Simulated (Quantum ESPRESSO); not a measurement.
**LiH (Fm-3m): functionals and potentials for phonons**

Aim: how far do the phonons of LiH (Fm-3m) hang on the functional and the potentials?

Method: DFT LDA, scalar-relativistic, plane waves, PseudoDojo norm-conserving pseudopotentials, in Quantum ESPRESSO 7.5.

Report form: the programs' logs are mostly left out.

The database entry behind the starting cell differs from later determinations by our own check (the deuteride, about 0.2 % short), so it need not match the best structure at ambient conditions.

### 1. Starting point

The structure is cubic, space group Fm-3m (No. 225). Conventional cell: a = 4.074 Å, b = 4.074 Å, c = 4.074 Å, α = 90.00°, β = 90.00°, γ = 90.00°. Li has 6 H at 2.04 Å nearest. Nearest to H lie 6 Li at 2.04 Å. Farther neighbours are not listed.

### 2. A first look

Before anything dear is run, a loose run with smearing shows whether this is a metal and how far the cell is from rest.

probe.in

```
&control
   calculation = 'scf'
   prefix = 'x'
   outdir = './tmp'
   pseudo_dir = './pseudo'
   tprnfor = .true.
   tstress = .true.
   verbosity = 'high'
/
&system
   ibrav = 0
   nat = 2
   ntyp = 2
   ecutwfc = 74.0
   occupations = 'smearing'
   smearing = 'gaussian'
   degauss = 0.01
/
&electrons
   conv_thr = 1.0d-07
   mixing_beta = 0.7
   electron_maxstep = 100
/
ATOMIC_SPECIES
 Li      6.9400  Li.upf
 H       1.0080  H.upf
CELL_PARAMETERS angstrom
     0.000000000    2.036750000    2.036750000
     2.036750000    0.000000000    2.036750000
     2.036750000    2.036750000    0.000000000
ATOMIC_POSITIONS crystal
 Li     0.000000000   0.000000000   0.000000000
 H      0.500000000   0.500000000   0.500000000
K_POINTS automatic
 8 8 8 0 0 0
```

Command:

```sh
$ OMP_NUM_THREADS=1 mpirun -n 4 pw.x -nk 4 -in probe.in > probe.out
```

Run time: 2.3 s. Hardware: 4 MPI ranks of Intel Xeon at 2.70GHz, shared host; 7.3 s of CPU time.

This step gave:

- volume per atom: 8.449 Å³
- pressure: -4.1 GPa
- gap on the k-mesh: 2.660 eV

A gap of 2.7 eV opens on this mesh, so the crystal is taken as an insulator; the start stands at -4.1 GPa.

### 3. Relaxing the cell and atoms

The relaxation runs at a cutoff a fifth above that of the response, since stress converges more slowly with the basis than frequencies do. Forces and stress are brought to rest with tight thresholds.

relax.in

```
&control
   calculation = 'vc-relax'
   prefix = 'x'
   outdir = './tmp'
   pseudo_dir = './pseudo'
   tprnfor = .true.
   tstress = .true.
   forc_conv_thr = 2.0d-05
   etot_conv_thr = 1.0d-07
   nstep = 40
/
&system
   ibrav = 0
   nat = 2
   ntyp = 2
   ecutwfc = 89
   occupations = 'fixed'
   nbnd = 4
/
&electrons
   conv_thr = 1.0d-11
   mixing_beta = 0.7
   electron_maxstep = 100
/
&ions
/
&cell
   press_conv_thr = 0.2
/
ATOMIC_SPECIES
 Li      6.9400  Li.upf
 H       1.0080  H.upf
CELL_PARAMETERS angstrom
     0.000000000    2.036750000    2.036750000
     2.036750000    0.000000000    2.036750000
     2.036750000    2.036750000    0.000000000
ATOMIC_POSITIONS crystal
 Li     0.000000000   0.000000000   0.000000000
 H      0.500000000   0.500000000   0.500000000
K_POINTS automatic
 8 8 8 0 0 0
```

Command:

```sh
$ OMP_NUM_THREADS=1 mpirun -n 4 pw.x -nk 4 -in relax.in > relax.out
```

The job ended after 6.5 s (4 MPI ranks).

Step by step:

| step | energy less that of the first step (eV) | largest force (eV/Å) | pressure (GPa) | volume (Å³) |
| --- | --- | --- | --- | --- |
| 1 | 0.0000 | 0.0000 | -4.07 | 16.90 |
| 2 | -0.0082 | 0.0000 | -3.50 | 16.55 |
| 3 | -0.0180 | 0.0000 | -2.56 | 16.04 |
| 4 | -0.0262 | 0.0000 | -0.90 | 15.29 |
| 5 | -0.0272 | 0.0000 | 0.08 | 14.91 |
| 6 | -0.0272 | 0.0000 | 0.00 | 14.94 |
| 7 | -0.0272 | 0.0000 | 0.00 | 14.94 |
| 8 | -0.0272 | 0.0000 | 0.00 | 14.94 |

| conventional cell, symmetrised | before | after | change |
| --- | --- | --- | --- |
| a (Å) | 4.074 | 3.910 | -4.0 % |
| b (Å) | 4.074 | 3.910 | -4.0 % |
| c (Å) | 4.074 | 3.910 | -4.0 % |
| volume (Å³/atom) | 8.45 | 7.47 | -11.6 % |

Final coordinates:

```
CELL_PARAMETERS angstrom
0.00000 1.95481 1.95481
1.95481 0.00000 1.95481
1.95481 1.95481 0.00000
ATOMIC_POSITIONS crystal
Li 0.00000 0.00000 0.00000
H 0.50000 0.50000 0.50000
```

The last row of the table of steps is pw.x's closing run on a basis chosen anew for the final cell, so its energy can jump.

Numbers from this step:

```
volume per atom   : 7.470 Å³
pressure          : -0.002 GPa
gap on the k-mesh : 2.544 eV
```

The volume changes by -11.6 % from the cell with which this run began.

### 4. Self-consistent run for the response

The response is built on this ground state, so it is converged far tighter than an energy would need. With a gap, occupations are fixed, which also allows the response to an electric field.

scf.in

```
&control
   calculation = 'scf'
   prefix = 'x'
   outdir = './tmp'
   pseudo_dir = './pseudo'
   tprnfor = .true.
   tstress = .true.
/
&system
   ibrav = 0
   nat = 2
   ntyp = 2
   ecutwfc = 74.0
   occupations = 'fixed'
   nbnd = 4
/
&electrons
   conv_thr = 1.0d-12
   mixing_beta = 0.7
   electron_maxstep = 100
/
ATOMIC_SPECIES
 Li      6.9400  Li.upf
 H       1.0080  H.upf
CELL_PARAMETERS angstrom
     0.000000000    1.954808807    1.954808807
     1.954808807    0.000000000    1.954808807
     1.954808807    1.954808807    0.000000000
ATOMIC_POSITIONS crystal
 Li     0.000000000   0.000000000   0.000000000
 H      0.500000000   0.500000000   0.500000000
K_POINTS automatic
 8 8 8 0 0 0
```

Command:

```sh
$ OMP_NUM_THREADS=1 mpirun -n 4 pw.x -nk 4 -in scf.in > scf.out
```

It took 2.2 s on 4 MPI ranks; 7.6 s of CPU time.

This step gave:

| Item | Value |
| --- | --- |
| pressure | -0.04100 GPa |

The cell stands at -0.041 GPa, close enough for phonons.

### 5. Zone-centre response

At q = 0 one unit cell holds all displacements; symmetry groups them into irreducible representations that are solved one by one. The response to a field gives ε∞ and the Born charges, which polar modes need.

ph.in

```
phonons
&inputph
   prefix = 'x'
   outdir = './tmp'
   fildyn = 'g.dyn'
   tr2_ph = 1.0d-18
   epsil = .true.
/
0.000000000000 0.000000000000 0.000000000000
```

Command:

```sh
$ OMP_NUM_THREADS=1 mpirun -n 4 ph.x -nk 4 -in ph.in > ph.out
```

It took 11 s on 4 MPI ranks; 44 s of CPU time.

Numbers from this step:

```
miss of the charge sum rule                                       : 0.009630 e
largest acoustic frequency at the zone centre before the sum rule : 0.91 cm⁻¹
highest optical zone-centre mode (no LO-TO term)                  : 646.0 cm⁻¹
lowest optical zone-centre mode                                   : 646.0 cm⁻¹
mean high-frequency dielectric constant                           : 5.196
largest Born charge in size (third of the trace)                  : 1.045 e
```

Born charge (rows field, columns displacement), before the sum rule (e), principal values of the symmetric part by kind of site:

| atom | atoms with these values | low | middle | high | mean |
| --- | --- | --- | --- | --- | --- |
| Li1 | 1 | 1.04 | 1.04 | 1.04 | 1.04 |
| H2 | 1 | -1.05 | -1.05 | -1.05 | -1.05 |

In full for Li1:

```
1.04 0.00 0.00
0.00 1.04 0.00
0.00 0.00 1.04
```

High-frequency dielectric tensor:

```
5.20 0.00 0.00
0.00 5.20 0.00
0.00 0.00 5.20
```

The acoustic modes at Γ come out as far as 0.9 cm⁻¹ from zero, where they should vanish, a small numerical error; the Born charges miss their sum rule by 0.0096 e, which is good.

### 6. Zone-centre analysis

A rigid shift of the crystal must cost nothing, but grids and finite bases break this; the acoustic sum rule is imposed before the matrix is diagonalised again. With Born charges the intensities follow, and the static dielectric tensor.

dynmat.in

```
&input
   fildyn = 'g.dyn'
   asr = 'simple'
   fileig = 'dynmat.eig'
   lperm = .true.
/
```

Command:

```sh
$ dynmat.x -in dynmat.in > dynmat.out
```

It took 0.76 s on 1 thread.

This step gave:

```yaml
mean_static_dielectric_constant: 14.90
```

Unit eigenvectors of the mass-weighted matrix after the sum rule; no LO-TO term. The modes at Γ (shares of kinetic energy by element, %):

| mode | frequency (cm⁻¹) | symmetry | Li % | H % |
| --- | --- | --- | --- | --- |
| 1 | 0.0 | acoustic | 87 | 13 |
| 2 | 0.0 | acoustic | 87 | 13 |
| 3 | 0.0 | acoustic | 87 | 13 |
| 4 | 646.0 | T1u | 13 | 87 |
| 5 | 646.0 | T1u | 13 | 87 |
| 6 | 646.0 | T1u | 13 | 87 |

Displacements in mode 6 (646.0 cm⁻¹), the largest set to 1:
```
Li1  0.00  0.00 -0.15
H2   0.00  0.00  1.00
```

Degenerate modes summed, no LO-TO term. Lines of the infrared spectrum (strongest = 100):

| position (cm⁻¹) | lines merged | label | IR intensity, relative |
| --- | --- | --- | --- |
| 646 | 3 | T1u | 100 |

Static dielectric tensor (ions relaxed, fixed cell):

```
14.90  0.00  0.00
 0.00 14.90  0.00
 0.00  0.00 14.90
```

The rule moves no optical mode by more than 0.1 cm⁻¹.

### 7. Modes along a direction of q (1 0 0)

A longitudinal polar mode sets up a macroscopic field that stiffens it; the term hangs on the direction from which q goes to zero.

dynmat.in

```
&input
   fildyn = 'g.dyn'
   asr = 'simple'
   fileig = 'dynmat.eig'
   q(1) = 1.0
   q(2) = 0.0
   q(3) = 0.0
/
```

Command:

```sh
$ dynmat.x -in dynmat.in > dynmat.out
```

Run time: 0.76 s. Hardware: 1 thread.

This step gave:

```
highest mode moved by the LO-TO term : 1094 cm⁻¹
```

Zone-centre frequencies as printed; negative means imaginary. Modes:

| mode | frequency (cm⁻¹) |
| --- | --- |
| 1 | 0 |
| 2 | 0 |
| 3 | 0 |
| 4 | 646 |
| 5 | 646 |
| 6 | 1094 |

The field moves one mode, from 646 to 1094 cm⁻¹; the others stay.

### 8. Relaxing the cell and atoms, PBE, PseudoDojo NC

Each level has its own equilibrium cell, and frequencies belong to that cell.

The potential files change with the level, under the same file names as before.

This step: DFT PBE, scalar-relativistic, plane waves, PseudoDojo norm-conserving pseudopotentials (Quantum ESPRESSO 7.5).

relax.in: that of step 3 with these lines changed.

```diff
@@ -33,5 +33,5 @@
 CELL_PARAMETERS angstrom
-     0.000000000    2.036750000    2.036750000
-     2.036750000    0.000000000    2.036750000
-     2.036750000    2.036750000    0.000000000
+     0.000000000    1.954808807    1.954808807
+     1.954808807    0.000000000    1.954808807
+     1.954808807    1.954808807    0.000000000
 ATOMIC_POSITIONS crystal
```

Command:

```sh
$ OMP_NUM_THREADS=1 mpirun -n 4 pw.x -nk 4 -in relax.in > relax.out
```

Run time: 7.4 s. Hardware: 4 MPI ranks.

The steps of the relaxation:

| step | energy less that of the first step (eV) | largest force (eV/Å) | pressure (GPa) | volume (Å³) |
| --- | --- | --- | --- | --- |
| 1 | 0.0000 | 0.0000 | 3.03 | 14.94 |
| 2 | -0.0039 | 0.0000 | 2.34 | 15.17 |
| 3 | -0.0071 | 0.0000 | 1.61 | 15.43 |
| 4 | -0.0098 | 0.0000 | 0.61 | 15.82 |
| 5 | -0.0102 | 0.0000 | 0.03 | 16.07 |
| 6 | -0.0102 | 0.0000 | 0.00 | 16.08 |
| 7 | -0.0103 | 0.0000 | 0.00 | 16.08 |

| conventional cell, symmetrised | before | after | change |
| --- | --- | --- | --- |
| a (Å) | 3.910 | 4.007 | +2.5 % |
| b (Å) | 3.910 | 4.007 | +2.5 % |
| c (Å) | 3.910 | 4.007 | +2.5 % |
| volume (Å³/atom) | 7.47 | 8.04 | +7.7 % |

Final coordinates:

```
CELL_PARAMETERS angstrom
0.00000 2.00348 2.00348
2.00348 0.00000 2.00348
2.00348 2.00348 0.00000
ATOMIC_POSITIONS crystal
Li 0.00000 0.00000 0.00000
H 0.50000 0.50000 0.50000
```

Numbers from this step:

```yaml
volume_per_atom: 8.042 Å³
pressure: 0 GPa
gap_on_the_k_mesh: 2.988 eV
```

The volume changes by +7.7 % from the cell with which this run began.

### 9. Self-consistent run for the response, PBE, PseudoDojo NC

scf.in: that of step 4 with these lines changed.

```diff
@@ -25,5 +25,5 @@
 CELL_PARAMETERS angstrom
-     0.000000000    1.954808807    1.954808807
-     1.954808807    0.000000000    1.954808807
-     1.954808807    1.954808807    0.000000000
+     0.000000000    2.003478809    2.003478809
+     2.003478809    0.000000000    2.003478809
+     2.003478809    2.003478809    0.000000000
 ATOMIC_POSITIONS crystal
```

Command:

```sh
$ OMP_NUM_THREADS=1 mpirun -n 4 pw.x -nk 4 -in scf.in > scf.out
```

The job ended after 2.2 s (4 MPI ranks; 7.5 s of CPU time).

Read from the output:

| Property | Result |
| --- | --- |
| pressure | -0.034 GPa |

### 10. Zone-centre response, PBE, PseudoDojo NC

It starts from a fresh copy of the ground state of step 9.

ph.in is that of step 5.

Command:

```sh
$ OMP_NUM_THREADS=1 mpirun -n 4 ph.x -nk 4 -in ph.in > ph.out
```

Wall time 13 s (4 MPI ranks); 50 s of CPU time.

Numbers from this step:

| Property | Result |
| --- | --- |
| miss of the charge sum rule | 0.003980 e |
| largest acoustic frequency at the zone centre before the sum rule | 5.89 cm⁻¹ |
| highest optical zone-centre mode (no LO-TO term) | 584.2 cm⁻¹ |
| lowest optical zone-centre mode | 584.2 cm⁻¹ |
| mean high-frequency dielectric constant | 4.453 |
| largest Born charge in size (third of the trace) | 1.028 e |

Born charge (rows field, columns displacement), before the sum rule (e), principal values of the symmetric part by kind of site:

| atom | atoms with these values | low | middle | high | mean |
| --- | --- | --- | --- | --- | --- |
| Li1 | 1 | 1.02 | 1.02 | 1.02 | 1.02 |
| H2 | 1 | -1.03 | -1.03 | -1.03 | -1.03 |

In full for H2:

```
-1.03  0.00  0.00
 0.00 -1.03  0.00
 0.00  0.00 -1.03
```

The acoustic modes at Γ come out as far as 5.9 cm⁻¹ from zero, where they should vanish, a small numerical error; the Born charges miss their sum rule by 0.0040 e, which is good.

### 11. Modes with the sum rule, PBE, PseudoDojo NC

dynmat.in

```
&input
   fildyn = 'g.dyn'
   asr = 'simple'
   fileig = 'dynmat.eig'
   lperm = .true.
/
```

Command:

```sh
$ dynmat.x -in dynmat.in > dynmat.out
```

Wall time 0.71 s (1 thread).

Numbers from this step:

| Quantity | Value |
| --- | --- |
| mean static dielectric constant | 15.17 |

Unit eigenvectors of the mass-weighted matrix after the sum rule; no LO-TO term. The modes at Γ (shares of kinetic energy by element, %):

| mode | frequency (cm⁻¹) | symmetry | Li % | H % |
| --- | --- | --- | --- | --- |
| 1 | 0.0 | acoustic | 87 | 13 |
| 2 | 0.0 | acoustic | 87 | 13 |
| 3 | 0.0 | acoustic | 87 | 13 |
| 4 | 584.2 | T1u | 13 | 87 |
| 5 | 584.2 | T1u | 13 | 87 |
| 6 | 584.2 | T1u | 13 | 87 |

With PBE and PseudoDojo NC the highest optical mode lies at 584 cm⁻¹, -9.6 % from the first level, in a cell 7.7 % larger.

### 12. Check by a frozen phonon, PBE, PseudoDojo NC

The atoms are moved along one mode, by 0.015 Å at most in any Cartesian component, and the restoring forces give its frequency without the response code: a check of the response kernel of this functional.

frozen.in

```
&control
   calculation = 'scf'
   prefix = 'x'
   outdir = './tmp'
   pseudo_dir = './pseudo'
   tprnfor = .true.
/
&system
   ibrav = 0
   nat = 2
   ntyp = 2
   ecutwfc = 74.0
   occupations = 'fixed'
   nbnd = 4
/
&electrons
   conv_thr = 1.0d-11
   mixing_beta = 0.7
   electron_maxstep = 100
/
ATOMIC_SPECIES
 Li      6.9400  Li.upf
 H       1.0080  H.upf
CELL_PARAMETERS angstrom
     0.000000000    2.003478809    2.003478809
     2.003478809    0.000000000    2.003478809
     2.003478809    2.003478809    0.000000000
ATOMIC_POSITIONS crystal
 Li     0.000897161  -0.000897161  -0.000190285
 H      0.493823602   0.506176398   0.501310579
K_POINTS automatic
 8 8 8 0 0 0
```

Command:

```sh
$ OMP_NUM_THREADS=1 mpirun -n 4 pw.x -nk 4 -in frozen.in > frozen.out
```

It took 5.1 s on 4 MPI ranks.

Read from the output:

* frequency from the forces: 584.6 cm⁻¹
* frequency from linear response: 584.2 cm⁻¹

The forces give 584.6 cm⁻¹ against 584.2 cm⁻¹ from linear response after the sum rule.

### 13. The LO-TO splitting (0 0 1)

dynmat.in

```
&input
   fildyn = 'g.dyn'
   asr = 'simple'
   fileig = 'dynmat.eig'
   q(1) = 0.0
   q(2) = 0.0
   q(3) = 1.0
/
```

Command:

```sh
$ dynmat.x -in dynmat.in > dynmat.out
```

The job ended after 0.76 s (1 thread).

Numbers from this step:

| Property | Result |
| --- | --- |
| highest mode moved by the LO-TO term | 1078 cm⁻¹ |

Zone-centre frequencies as printed; negative means imaginary. Modes:

| mode | frequency (cm⁻¹) |
| --- | --- |
| 1 | 0 |
| 2 | 0 |
| 3 | 0 |
| 4 | 584.2 |
| 5 | 584.2 |
| 6 | 1078 |

The field moves one mode, from 584 to 1078 cm⁻¹; the others stay.

### 14. Relaxation, PBEsol, PseudoDojo NC

The potential files change with the level, under the same file names as before.

This step: DFT PBEsol, scalar-relativistic, plane waves, PseudoDojo norm-conserving pseudopotentials (Quantum ESPRESSO 7.5).

relax.in is that of step 8.

Command:

```sh
$ OMP_NUM_THREADS=1 mpirun -n 4 pw.x -nk 4 -in relax.in > relax.out
```

Elapsed: 7.2 s, on 4 MPI ranks.

The steps of the relaxation:

| step | energy less that of the first step (eV) | largest force (eV/Å) | pressure (GPa) | volume (Å³) |
| --- | --- | --- | --- | --- |
| 1 | 0.0000 | 0.0000 | 2.18 | 14.94 |
| 2 | -0.0020 | 0.0000 | 1.70 | 15.11 |
| 3 | -0.0037 | 0.0000 | 1.19 | 15.29 |
| 4 | -0.0051 | 0.0000 | 0.46 | 15.57 |
| 5 | -0.0054 | 0.0000 | 0.02 | 15.76 |
| 6 | -0.0054 | 0.0000 | 0.00 | 15.76 |
| 7 | -0.0054 | 0.0000 | 0.00 | 15.76 |

| conventional cell, symmetrised | before | after | change |
| --- | --- | --- | --- |
| a (Å) | 3.910 | 3.980 | +1.8 % |
| b (Å) | 3.910 | 3.980 | +1.8 % |
| c (Å) | 3.910 | 3.980 | +1.8 % |
| volume (Å³/atom) | 7.47 | 7.88 | +5.5 % |

Final coordinates:

```
CELL_PARAMETERS angstrom
0.00000 1.99003 1.99003
1.99003 0.00000 1.99003
1.99003 1.99003 0.00000
ATOMIC_POSITIONS crystal
Li 0.00000 0.00000 0.00000
H 0.50000 0.50000 0.50000
```

Read from the output:

```yaml
volume_per_atom: 7.881 Å³
pressure: 0 GPa
gap_on_the_k_mesh: 2.735 eV
```

The volume changes by +5.5 % from the cell with which this run began.

(Part 1 of 2 ends here.)

[Host names and launcher messages were left out of these logs when they were recorded.]

[Logs are printed without paths, hosts, clocks, repeated set-up lines and the standing remarks that a program may print on its own settings, such as how far it seeks lower states.]

[Hosts, paths, dates, database ids (printed as entryN), source tags and the programs' standing remarks are cut or masked in the printed files.]
